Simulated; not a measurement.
## Doping LuBi (Fm-3m) with electrons and holes

Symmetry: Fm-3m, No. 225, cubic system. The conventional cell has a = 6.135 Å, b = 6.135 Å, c = 6.135 Å, α = 90.00°, β = 90.00°, γ = 90.00°. Lu has 6 Bi at 3.07 Å nearest. Nearest to Bi lie 6 Lu at 3.07 Å. Farther neighbours are not listed.

```
Lu Bi
1.0
     0.00000    3.06741    3.06741
     3.06741    0.00000    3.06741
     3.06741    3.06741    0.00000
Lu Bi
1 1
Cartesian
  3.0674 3.0674 3.0674
  0.0000 0.0000 0.0000
```

| Item | Value |
| --- | --- |
| method | DFT PBEsol, scalar-relativistic, plane waves, PAW; PAW set soft_1 |
| program | unnamed code |
| settings of one run | cutoff 420 eV, 6×6×6 k-mesh, Methfessel-Paxton occupations, smearing width 0.2 eV, 12×12×12 scattering mesh, 2×2×2 q-mesh, PAW set soft 1 |
| cost | 9 runs, 7.2 min in all on 4 threads of Arm Neoverse V2, shared host (the runs of this entry) |
| notes | The program’s warnings: eigensolver not converged. The resistivity is not converged: the component that moves most changes by 62 % between the two finest meshes at 300 K. No spin–orbit coupling, which matters for Bi. The cell is held at the neutral lattice, and the background stands in for dopants, which would also scatter. In the run quoted no mode is imaginary at the wavevectors of the 2×2×2 mesh; wavevectors off that mesh are interpolated. Only scattering by harmonic phonons counts; impurities, grain boundaries and thermal expansion are left out. |
| run | PBEsol, q 2×2×2, k 6×6×6, scattering 12×12×12 |
| coupling constant λ | 0.121 |
| log mean phonon energy ħω_log | 9.79 meV |
| states at the Fermi level | 0.146 states/eV/spin/cell |
| resistivity at 300 K | 23.1 μΩ cm |
| Drude plasma energy | 2.57 eV |
| resistivity times mean free path | 54.8 × 10⁻¹⁶ Ω m² |
| Hall coefficient at 300 K | 140 × 10⁻¹¹ m³/C |
| change between its two finest scattering meshes | λ 11 %, resistivity at 300 K 62 % |
| time of that run | 60 s |
| -0.4 electrons a cell: N(E_F), λ, ρ(300 K) | 0.582 states/eV a spin, 0.418, 34.1 μΩ cm |
| -0.2 electrons a cell: N(E_F), λ, ρ(300 K) | 0.228 states/eV a spin, 0.172, 21.4 μΩ cm |
| -0.1 electrons a cell: N(E_F), λ, ρ(300 K) | 0.141 states/eV a spin, 0.109, 19.5 μΩ cm |
| +0 electrons a cell: N(E_F), λ, ρ(300 K) | 0.146 states/eV a spin, 0.121, 23.1 μΩ cm |
| +0.1 electrons a cell: N(E_F), λ, ρ(300 K) | 0.201 states/eV a spin, 0.167, 22.7 μΩ cm |
| +0.2 electrons a cell: N(E_F), λ, ρ(300 K) | 0.243 states/eV a spin, 0.204, 22.0 μΩ cm |
| +0.4 electrons a cell: N(E_F), λ, ρ(300 K) | 0.348 states/eV a spin, 0.325, 24.7 μΩ cm |

Over the 7 runs that ended, ρ(300 K) of LuBi (Fm-3m) spans 19.5 to 34.1 μΩ cm and λ 0.109 to 0.418; the run with 0.4 holes added a cell on a uniform background lies farthest from the median resistivity of 22.7 (+50 %). λ rises and falls with the density of states across the fillings, though the phonons change too.

[Logs are printed without paths, hosts, clocks, repeated set-up lines and the standing remarks that a program may print on its own settings, such as how far it seeks lower states.]

[Hosts, paths, dates, database ids (printed as entryN), source tags and the programs' standing remarks are cut or masked in the printed files.]
